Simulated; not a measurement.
**VClO: which magnetic order is lowest**

Aim: find out whether VClO carries moments, and which collinear order costs least.

Calculated with an electronic-structure code; PBEsol with U = 3.2 eV on V d; plane-wave spin-polarised DFT, collinear, default PAW files, self-consistent single point.

## (1) The structure

Symmetry: Pmmn, No. 59, orthorhombic system. Conventional cell: a = 3.300 Å, b = 3.780 Å, c = 7.910 Å, α = 90.00°, β = 90.00°, γ = 90.00°. Nearest to V lie 4 O at 1.97 to 2.08 Å and 2 Cl at 2.36 Å. Nearest to Cl lie 2 V at 2.36 Å. O has 4 V at 1.97 to 2.08 Å nearest. Farther neighbours and most contacts between anions are not listed.

## (2) Order 1, typed as ferro ++

The first start has every moment pointing the same way.

input.yaml reads:

```yaml
crystal:
  lattice:
    - [3.3, 0.0, 0.0]
    - [0.0, 3.78, 0.0]
    - [0.0, 0.0, 7.91]
  atoms:
    - { symbol: V, position: [0.0, 0.5, 0.1148], spin: 2.0 }
    - { symbol: V, position: [0.5, 0.0, 0.8852], spin: 2.0 }
    - { symbol: Cl, position: [0.5, 0.5, 0.3279] }
    - { symbol: Cl, position: [0.0, 0.0, 0.6721] }
    - { symbol: O, position: [0.5, 0.5, 0.9542] }
    - { symbol: O, position: [0.0, 0.0, 0.0458] }
magnetization:
  spin_polarized: true
kpoints:
  mp_grid: { grid: [10, 8, 4] }
hamiltonian:
  xc: pbesol
  hubbard: { sites: [{ species: V, l: d, u_eff: 3.2 }] }
scf:
  occupations: { method: fermi_dirac, width: 0.1 }
checkpoint:
  write: ground.run
  compress: false
  write_wavefunctions: false
  write_every: 100000
```

Started as:

```sh
$ dft run input.yaml --threads 8 --pin off --max-ram 15360MiB --backend cpu --events-out ev --progress --plain --runs-dir out
```

Numbers of over 12 decimals in the logs are rounded to 6 here.

The program printed:

```text
V: projections on atomic orbitals take those of the free atom [Ne] 3s2 3p6 3d3 4s2, of charge +0.00 (hamiltonian.pseudopotentials.projection_atoms); the dataset's partial waves leave at most 5.8e-7 of an orbital's norm unspanned inside its sphere
Cl: projections on atomic orbitals take those of the free atom [Ne] 3s2 3p5, of charge +0.00 (hamiltonian.pseudopotentials.projection_atoms); the dataset's partial waves leave at most 2.1e-7 of an orbital's norm unspanned inside its sphere
O: projections on atomic orbitals take those of the free atom [He] 2s2 2p4, of charge +0.00 (hamiltonian.pseudopotentials.projection_atoms); the dataset's partial waves leave at most 1.9e-8 of an orbital's norm unspanned inside its sphere
Engine: dft, aarch64-unknown-linux-gnu
Pseudopotentials: kind: paw
Pseudopotential: V, paw, valence charge 13, recommended cutoff 420 eV (normal), V.paw
Pseudopotential: Cl, paw, valence charge 7, recommended cutoff 420 eV (normal), Cl.paw
Pseudopotential: O, paw, valence charge 6, recommended cutoff 420 eV (normal), O.paw
Functional definition: PBEsol
  exchange = pbesol_x
  correlation = pbesol_c
Crystal: 6 atoms, lattice volume = 98.669 Å³
Basis set: ecut = 420 eV, 1957 PW (Γ)
Bands: 34, of which v1, the nominal top of the filled ones, is band 26 counted from 1 (25 counted from 0)
Symmetry: 8 space group operations
Space group: Pmmn (ITA 59), of the structure as read, at distance tolerance 4.6e-5 Å
Magnetic group: BNS 59.405 (UNI 503), of the structure as read, at distance tolerance 4.6e-5 Å
k-points: 90 of 320
Non-local potential: V, projectors of the file, l = 0: 3, l = 1: 2, l = 2: 3, l = 3: 1
Non-local potential: Cl, projectors of the file, l = 0: 2, l = 1: 2, l = 2: 2
Non-local potential: O, projectors of the file, l = 0: 2, l = 1: 2, l = 2: 1
PAW form: soft (Blöchl's): semilocal exchange-correlation on the pseudo side does not see the compensation charge
PAW frozen core: V, regenerated for the run's functional, and the local potential with it (the file was generated under x = pbe(κ = 0.804, μ = 0.219515), c = pbe(β = 0.066725))
PAW frozen core: Cl, regenerated for the run's functional, and the local potential with it (the file was generated under x = pbe(κ = 0.804, μ = 0.219515), c = pbe(β = 0.066725))
PAW frozen core: O, regenerated for the run's functional, and the local potential with it (the file was generated under x = pbe(κ = 0.804, μ = 0.219515), c = pbe(β = 0.066725))
PAW one-centre angular grid: V, 590 points (default); XC on 64 Gauss nodes
PAW one-centre angular grid: Cl, 110 points (default); XC on 64 Gauss nodes
PAW one-centre angular grid: O, 110 points (default); XC on 64 Gauss nodes
Initial density: superposition of atomic densities (chi_scale 0.1, normalization cell, long waves kept (reshape's long-wave potential 0.52 eV rms))
Starting moments: Σ|m| = 4 μB on 2 of 6 sites
Initial wavefunctions: pseudopotential atomic-orbital guess
Functional: x = pbesol(κ = 0.804, μ = 0.123457), c = pbesol(β = 0.046)
SCF iter   1: F=—  HF=-9023.287516 eV  |F-HF|=—  |Δ(HF+E_count)|=         —  Δρ=1.59e-1 (↑1.59e-1 ↓7.51e-2)  dr2=1.50e2  dr2_m=1.89e0  M=4.297 μB ∫|m|=7.015 μB  β_m=1.00  ethr=3.10e-3  ⟨swp⟩=6.3  Hψ=25134  notcnv=0
preconditioner: auto → Kerker (q_TF=auto, 2.452 Å⁻¹)  [metal: Δε(μ)=0.014 eV  Ē_g=8.054 eV  σ=0.100 eV  W_gap=0.03  n_scr=22 (ndim 8)  ℏωp=22.4 eV  f_vac=0.068  D(μ)=2.13/eV (n_scr^D=12)]
spin=Collinear: Kerker preconditioning applied to the charge; magnetization (m = ρ↑ − ρ↓) channel mixes plain (no charge-response kernel on spin).
SCF iter   2: F=—  HF=-9015.309251 eV  |F-HF|=—  |Δ(HF+E_count)|=    7.98e0  Δρ=4.34e-2 (↑4.34e-2 ↓2.61e-2)  dr2=7.78e0  dr2_m=5.34e-1  M=4.000 μB ∫|m|=5.285 μB  β_m=0.30  ethr=3.10e-3  ⟨swp⟩=3.4  Hψ=15513  notcnv=0
SCF iter   3: F=—  HF=-9015.219318 eV  |F-HF|=—  |Δ(HF+E_count)|=   8.99e-2  Δρ=2.96e-2 (↑2.96e-2 ↓1.91e-2)  dr2=5.09e0  dr2_m=2.81e-1  M=4.000 μB ∫|m|=5.242 μB  β_m=1.00  ethr=3.10e-3  ⟨swp⟩=2.3  Hψ=10131  notcnv=0  defer=239
SCF iter   4: F=—  HF=-9014.980974 eV  |F-HF|=—  |Δ(HF+E_count)|=   2.38e-1  Δρ=1.36e-2 (↑1.36e-2 ↓9.62e-3)  dr2=1.49e0  dr2_m=1.63e-2  M=4.000 μB ∫|m|=5.063 μB  β_m=0.30  ethr=3.10e-3  ⟨swp⟩=2.5  Hψ=11731  notcnv=0  defer=239
SCF iter   5: F=—  HF=-9014.873002 eV  |F-HF|=—  |Δ(HF+E_count)|=   1.08e-1  Δρ=1.27e-2 (↑1.27e-2 ↓8.28e-3)  dr2=4.71e-1  dr2_m=4.01e-2  M=4.000 μB ∫|m|=4.791 μB  β_m=0.30  ethr=2.87e-3  ⟨swp⟩=3.0  Hψ=10878  notcnv=0  defer=304
Mixer restart at iter 5: flushing history
spin-set hold released at iteration 5 (site moments contracting): the magnetisation degrees of freedom join the quasi-Newton model from the next iteration; the mixer history was flushed
SCF iter   6: F=—  HF=-9015.025096 eV  |F-HF|=—  |Δ(HF+E_count)|=   1.52e-1  Δρ=1.26e-2 (↑1.26e-2 ↓5.54e-3)  dr2=3.13e-1  dr2_m=4.53e-2  M=4.000 μB ∫|m|=4.705 μB  β_m=0.65  ethr=9.05e-4  ⟨swp⟩=2.1  Hψ=7256  notcnv=0  defer=304
SCF iter   7: F=—  HF=-9015.516768 eV  |F-HF|=—  |Δ(HF+E_count)|=   4.92e-1  Δρ=9.75e-3 (↑9.75e-3 ↓2.70e-3)  dr2=1.62e-1  dr2_m=2.50e-2  M=4.000 μB ∫|m|=4.403 μB  β_m=0.64  ethr=6.03e-4  ⟨swp⟩=2.6  Hψ=9206  notcnv=0  defer=304
SCF iter   8: F=—  HF=-9015.600680 eV  |F-HF|=—  |Δ(HF+E_count)|=   8.39e-2  Δρ=4.92e-3 (↑4.92e-3 ↓3.69e-3)  dr2=7.80e-2  dr2_m=4.87e-3  M=4.000 μB ∫|m|=4.213 μB  β_m=0.72  ethr=3.12e-4  ⟨swp⟩=2.8  Hψ=11707  notcnv=0  defer=306
SCF iter   9: F=—  HF=-9015.609648 eV  |F-HF|=—  |Δ(HF+E_count)|=   8.97e-3  Δρ=2.23e-3 (↑2.23e-3 ↓1.20e-3)  dr2=4.01e-2  dr2_m=1.29e-3  M=4.000 μB ∫|m|=4.214 μB  β_m=0.86  ethr=1.50e-4  ⟨swp⟩=2.2  Hψ=9065  notcnv=0  defer=186
[...]
SCF iter  16: F=-9015.607832 eV  HF=-9015.607832 eV  |F-HF|=4.70e-9  |Δ(HF+E_count)|=   1.53e-7  Δρ=2.65e-6 (↑2.65e-6 ↓1.88e-6)  dr2=2.84e-8  dr2_m=3.79e-10  M=4.000 μB ∫|m|=4.192 μB  ethr=1.92e-10  ⟨swp⟩=6.1  Hψ=18227  notcnv=0
SCF 1 converged in 16 iterations: F = -9015.607832 eV  dr2 = 2.84e-8
  greatest PAW one-centre occupation: 1.000 electrons in one spin orbital (limit 2), on the V atom at site 1 (counted from 0), in its partial waves of l = 0
Symmetry: 4 space group operations
k-points: 110 of 320
Initial density: read from a saved state, or passed on in memory by an earlier SCF of this step, an earlier step, the calling program or the single point that the run made first
Starting moments: Σ|m| = 4 μB on 2 of 6 sites; this step starts from the density that it was given
Initial wavefunctions: those read from a saved state, or passed on in memory by an earlier step or the calling program
iter 1 solved again at ethr=5.41e-11 eV; its pass at ethr=1.92e-6 eV (dr2=2.81e-8 eV) is discarded
SCF iter   1: F=—  HF=-9015.607832 eV  |F-HF|=—  |Δ(HF+E_count)|=         —  Δρ=2.72e-6 (↑2.72e-6 ↓1.92e-6)  dr2=2.83e-8  dr2_m=4.14e-10  M=4.000 μB ∫|m|=4.192 μB  ethr=5.41e-11  ⟨swp⟩=1.0  Hψ=34405  notcnv=0
preconditioner: auto → Resta (q_TF=auto, 2.452 Å⁻¹)  ε∞=6.2  [insulator: Δε(μ)=1.410 eV  Ē_g=9.829 eV  σ=0.100 eV  W_gap=1.00  n_scr=22 (ndim 8)  ℏωp=22.4 eV  f_vac=0.111  D(μ)=0.00/eV (n_scr^D=0)  ε∞_Penn≈6.2]
spin=Collinear: Resta preconditioning applied to the charge; magnetization (m = ρ↑ − ρ↓) channel mixes plain (no charge-response kernel on spin).
SCF iter   2: F=—  HF=-9015.607832 eV  |F-HF|=—  |Δ(HF+E_count)|=   3.47e-7  Δρ=2.70e-5 (↑2.70e-5 ↓2.40e-5)  dr2=1.83e-6  dr2_m=5.48e-8  M=4.000 μB ∫|m|=4.192 μB  ethr=1.92e-6  ⟨swp⟩=1.0  Hψ=23723  notcnv=0
SCF iter   3: F=-9015.607832 eV  HF=-9015.607832 eV  |F-HF|=3.37e-9  |Δ(HF+E_count)|=   4.11e-7  Δρ=2.05e-6 (↑2.05e-6 ↓1.72e-6)  dr2=3.55e-9  dr2_m=1.68e-9  M=4.000 μB ∫|m|=4.192 μB  ethr=1.92e-10  ⟨swp⟩=1.0  Hψ=15840  notcnv=0
an SCF along what the orbitals of the run's state read of its open shells (or to have them read: on a GPU, or by another smearing), with 4 of the crystal's symmetry operations given up (110 k-points in place of 90), reached no lower state that the run goes on to. This is no proof of a minimum
k-points: 90 of 320 (time reversal used)
iter 1 solved again at ethr=5.41e-11 eV; its pass at ethr=1.92e-6 eV (dr2=2.81e-8 eV) is discarded
SCF iter   1: F=—  HF=-9015.607832 eV  |F-HF|=—  |Δ(HF+E_count)|=         —  Δρ=2.72e-6 (↑2.72e-6 ↓1.92e-6)  dr2=2.83e-8  dr2_m=4.14e-10  M=4.000 μB ∫|m|=4.192 μB  ethr=5.41e-11  ⟨swp⟩=1.0  Hψ=28141  notcnv=0
spin=Collinear: Resta preconditioning applied to the charge; magnetization (m = ρ↑ − ρ↓) channel mixes plain (no charge-response kernel on spin).
SCF iter   2: F=—  HF=-9015.607833 eV  |F-HF|=—  |Δ(HF+E_count)|=   9.46e-7  Δρ=4.74e-5 (↑4.74e-5 ↓3.77e-5)  dr2=7.21e-6  dr2_m=6.23e-8  M=4.000 μB ∫|m|=4.192 μB  ethr=1.92e-6  ⟨swp⟩=1.0  Hψ=19431  notcnv=0
SCF iter   3: F=—  HF=-9015.607832 eV  |F-HF|=—  |Δ(HF+E_count)|=   9.85e-7  Δρ=5.64e-6 (↑5.64e-6 ↓4.53e-6)  dr2=1.79e-7  dr2_m=2.98e-9  M=4.000 μB ∫|m|=4.192 μB  ethr=1.57e-8  ⟨swp⟩=1.0  Hψ=12960  notcnv=0
SCF iter   4: F=-9015.607832 eV  HF=-9015.607832 eV  |F-HF|=3.00e-9  |Δ(HF+E_count)|=   5.61e-8  Δρ=1.12e-6 (↑1.12e-6 ↓8.45e-7)  dr2=3.39e-9  dr2_m=4.78e-11  M=4.000 μB ∫|m|=4.192 μB  ethr=1.92e-10  ⟨swp⟩=1.0  Hψ=12960  notcnv=0
an SCF along what the orbitals of the run's state read of its open shells (or to have them read: on a GPU, or by another smearing), with 4 of the crystal's symmetry operations given up, reached no lower state that the run goes on to. This is no proof of a minimum
SCF converged after 16 iterations
Magnetization: 4.0000 μB (28.0000 up, 24.0000 down)
Absolute magnetization: 4.1920 μB (∫|ρ↑−ρ↓|, with the PAW one-centre terms)
Spin contamination: 0.0265 ħ² per cell (⟨S²⟩ above its minimum at these occupations)
Per-site moments (μB) at R_I (Å): [(1.531020, 0.811482), (1.531020, 0.811482), (-0.011897, 0.972995), (-0.011897, 0.972995), (-0.016453, 0.811482), (-0.016453, 0.811482)]
Free energy (F): -9015.607832 eV
Harris-Foulkes:  -9015.607832 eV  (|F-HF|=4.70e-9)
Internal energy: -9015.607536 eV  (E = F + TS)
E sigma→0 (E₀):  -9015.607684 eV
Entropy (-TS):   -0.000296 eV (-0.049 meV/atom)
Fermi energy:    7.077567 eV
--- Per-component energies (eV) ---
  E_band       = -598.974712
  E_kinetic    = 1339.404620
  E_local      = -6484.151152  (includes V_loc(G=0)·N_el)
  E_nonlocal   = 68.423871
  E_hartree    = 2848.008768
  E_xc         = -614.125925
  E_vxc        = -756.090157  (∫ρ·V_xc dr)
  E_hubbard    = 3.468479  (on-site DFT+U / exact-exchange correction)
  E_vhub       = -3.681337  (the Hubbard potential's part of the band-sum identity)
  E_paw        = -3761.300351  (= ΣΔE_a)
  E_vpaw       = -458.899794  (= ΣTr[D̂ρ^β])
  E_aug_tail   = 0.005706  (compensation charges beyond the density's cutoff)
  E_ewald      = -2415.868349
  E_core_change = 0.526798  (= ΣΔE_core)
  E_smearing   = -0.000296  (= −TS)
  E_closure    = 0.000000  (closes the sum)
  Σ components = -9015.607832   (vs F -9015.607832, Δ=0.00e0)
Occupation matrices written to <dir>
```

It took 36 s on 8 threads of Arm Neoverse V2, shared host; peak memory 2.1 GiB.

In the SCF lines HF is the Harris–Foulkes energy and dr2 the Hartree energy of the density residual, in eV; the loop may stop once dr2 is under the threshold and the program's other checks hold. Hψ counts applications of the Hamiltonian.

Site moment by atom:

| atom | site moment (μB) |
| --- | --- |
| V1 | 1.53 |
| V2 | 1.53 |
| Cl3 | -0.01 |
| Cl4 | -0.01 |
| O5 | -0.02 |
| O6 | -0.02 |

The run ends ferromagnetic, with moments up to 1.53 μB.

## (3) Order 2, typed as antiferro q=(1/2,1/2,0) +−+−

Wavevectors q are in fractions of the reciprocal vectors of the first cell as typed.

Now an order with opposed moments, at the same cutoff and smearing.

The shells start from the occupation matrices of the lowest run so far, in the hope that the orders share one orbital state.

This order needs a doubled cell of 12 atoms.

input.yaml reads:

```yaml
crystal:
  lattice:
    - [6.6, 0.0, 0.0]
    - [3.3, 3.78, 0.0]
    - [0.0, 0.0, 7.91]
  atoms:
    - { symbol: V, position: [0.75, 0.5, 0.1148], spin: 2.0 }
    - { symbol: V, position: [0.25, 0.5, 0.1148], spin: -2.0 }
    - { symbol: V, position: [0.25, 0.0, 0.8852], spin: 2.0 }
    - { symbol: V, position: [0.75, 0.0, 0.8852], spin: -2.0 }
    - { symbol: Cl, position: [0.0, 0.5, 0.3279] }
    - { symbol: Cl, position: [0.5, 0.5, 0.3279] }
    - { symbol: Cl, position: [0.0, 0.0, 0.6721] }
    - { symbol: Cl, position: [0.5, 0.0, 0.6721] }
    - { symbol: O, position: [0.0, 0.5, 0.9542] }
    - { symbol: O, position: [0.5, 0.5, 0.9542] }
    - { symbol: O, position: [0.0, 0.0, 0.0458] }
    - { symbol: O, position: [0.5, 0.0, 0.0458] }
magnetization:
  spin_polarized: true
kpoints:
  mp_grid: { grid: [6, 8, 4] }
hamiltonian:
  xc: pbesol
  hubbard:
    occupation_matrices:
      a0_more:
        matrix:
          - [0.9194, 0.0, 0.0, -0.2144, 0.0]
          - [0.0, 0.274, 0.0, 0.0, 0.0]
          - [0.0, 0.0, 0.1415, 0.0, 0.0]
          - [-0.2144, 0.0, 0.0, 0.3338, 0.0]
          - [0.0, 0.0, 0.0, 0.0, 0.9915]
      a0_less:
        matrix:
          - [0.0919, 0.0, 0.0, 0.0572, 0.0]
          - [0.0, 0.206, 0.0, 0.0, 0.0]
          - [0.0, 0.0, 0.1023, 0.0, 0.0]
          - [0.0572, 0.0, 0.0, 0.1858, 0.0]
          - [0.0, 0.0, 0.0, 0.0, 0.0722]
      a1_more:
        matrix:
          - [0.9194, 0.0, 0.0, -0.2144, 0.0]
          - [0.0, 0.274, 0.0, 0.0, 0.0]
          - [0.0, 0.0, 0.1415, 0.0, 0.0]
          - [-0.2144, 0.0, 0.0, 0.3338, 0.0]
          - [0.0, 0.0, 0.0, 0.0, 0.9915]
      a1_less:
        matrix:
          - [0.0919, 0.0, 0.0, 0.0572, 0.0]
          - [0.0, 0.206, 0.0, 0.0, 0.0]
          - [0.0, 0.0, 0.1023, 0.0, 0.0]
          - [0.0572, 0.0, 0.0, 0.1858, 0.0]
          - [0.0, 0.0, 0.0, 0.0, 0.0722]
    sites:
      - { site: 0, l: d, u_eff: 3.2, starting_ns: [{ spin: up, occupation_matrix: a0_more }, { spin: down, occupation_matrix: a0_less }] }
      - { site: 1, l: d, u_eff: 3.2, starting_ns: [{ spin: up, occupation_matrix: a0_less }, { spin: down, occupation_matrix: a0_more }] }
      - { site: 2, l: d, u_eff: 3.2, starting_ns: [{ spin: up, occupation_matrix: a1_more }, { spin: down, occupation_matrix: a1_less }] }
      - { site: 3, l: d, u_eff: 3.2, starting_ns: [{ spin: up, occupation_matrix: a1_less }, { spin: down, occupation_matrix: a1_more }] }
scf:
  occupations: { method: fermi_dirac, width: 0.1 }
  lower_state_search: "off"
checkpoint:
  write: ground.run
  compress: false
  write_wavefunctions: false
  write_every: 100000
```

The program printed:

```text
[...]
Crystal: 12 atoms, lattice volume = 197.339 Å³
Basis set: ecut = 420 eV, 3881 PW (Γ)
Bands: 68, of which v1, the nominal top of the filled ones, is band 52 counted from 1 (51 counted from 0)
Symmetry: 4 space group operations
[...]
k-points: 78 of 192
[...]
Starting moments: Σ|m| = 8 μB on 4 of 12 sites
Starting magnetic order: antiferromagnet; a translation exchanges its spin sublattices: spin-degenerate at every k-point
[...]
the translation (0.5, 0, 0) carries every atom to within crystal.symmetry.tolerance of an atom of its element with the starting moment reversed, but both spin channels are solved: the dense FFT box has an odd point count along it
SCF iter   1: F=—  HF=-18045.409490 eV  |F-HF|=—  |Δ(HF+E_count)|=         —  Δρ=1.09e-1 (↑1.09e-1 ↓1.09e-1)  dr2=2.44e2  dr2_m=1.76e0  M=-0.000 μB ∫|m|=10.641 μB  β_m=1.00  ethr=3.10e-3  ⟨swp⟩=6.5  Hψ=40909  notcnv=0
[...]
SCF iter  16: F=-18031.260271 eV  HF=-18031.260271 eV  |F-HF|=2.41e-9  |Δ(HF+E_count)|=   1.38e-7  Δρ=6.20e-7 (↑6.20e-7 ↓6.13e-7)  dr2=4.55e-9  dr2_m=1.25e-10  M=0.000 μB ∫|m|=8.324 μB  ethr=9.62e-11  ⟨swp⟩=9.3  Hψ=31433  notcnv=0
SCF 1 converged in 16 iterations: F = -18031.260271 eV  dr2 = 4.55e-9
[...]
SCF converged after 16 iterations
Magnetization: 0.0000 μB (52.0000 up, 52.0000 down)
Absolute magnetization: 8.3269 μB (∫|ρ↑−ρ↓|, with the PAW one-centre terms)
[...]
Per-site moments (μB) at R_I (Å): [(1.510156, 0.811482), (-1.510155, 0.811482), (1.510156, 0.811482), (-1.510155, 0.811482), (-9.307937245488261e-9, 0.972995), (-9.30793703897765e-9, 0.972995), (-9.30793708190884e-9, 0.972995), (-9.307937027885009e-9, 0.972995), (-9.234822928310582e-9, 0.811482), (-9.23482296620845e-9, 0.811482), (-9.234822838931798e-9, 0.811482), (-9.234822997345382e-9, 0.811482)]
Free energy (F): -18031.260271 eV
[...]
Internal energy: -18031.260173 eV  (E = F + TS)
E sigma→0 (E₀):  -18031.260222 eV
Entropy (-TS):   -0.000098 eV (-0.008 meV/atom)
Fermi energy:    7.087537 eV
[...]
--- Specified on-site occupations, and those of the state reported ---
  electrons in the specified blocks: 13.2736 specified, 13.2757 found
  site 3 (l=d) ↓: largest change of an orbital's occupation 0.0109; electrons 2.6602 specified, 2.6477 found; spectral distance 0.0068
[...]
site 0 (l=d) ↑: largest change of an orbital's occupation 0.0109; electrons 2.6602 specified, 2.6477 found; spectral distance 0.0068
[...]
Occupation matrices written to <dir>
```

Wall time 24 s (8 threads); peak memory 2.2 GiB.

Site moment by atom:

| atom | site moment (μB) |
| --- | --- |
| V1 | 1.51 |
| V2 | -1.51 |
| V3 | 1.51 |
| V4 | -1.51 |
| Cl5 | 0.00 |
| Cl6 | 0.00 |
| Cl7 | 0.00 |
| Cl8 | 0.00 |
| O9 | 0.00 |
| O10 | 0.00 |
| O11 | 0.00 |
| O12 | 0.00 |

The run ends antiferromagnetic, with moments up to 1.51 μB, 3.72 meV an atom below the first run in free energy.

(Continued in part 2 of 2.)

[Logs and program files are shortened in this print: banners, set-up blocks, solver, clock and traceback lines can be left out without a mark of their own.]

[Logs are printed without paths, hosts, clocks, repeated set-up lines and the standing remarks that a program may print on its own settings, such as how far it seeks lower states.]

[Hosts, paths, dates, database ids (printed as entryN), source tags and the programs' standing remarks are cut or masked in the printed files.]

[Where a cell is said to come from a database of computed structures, the database is the Materials Project.]
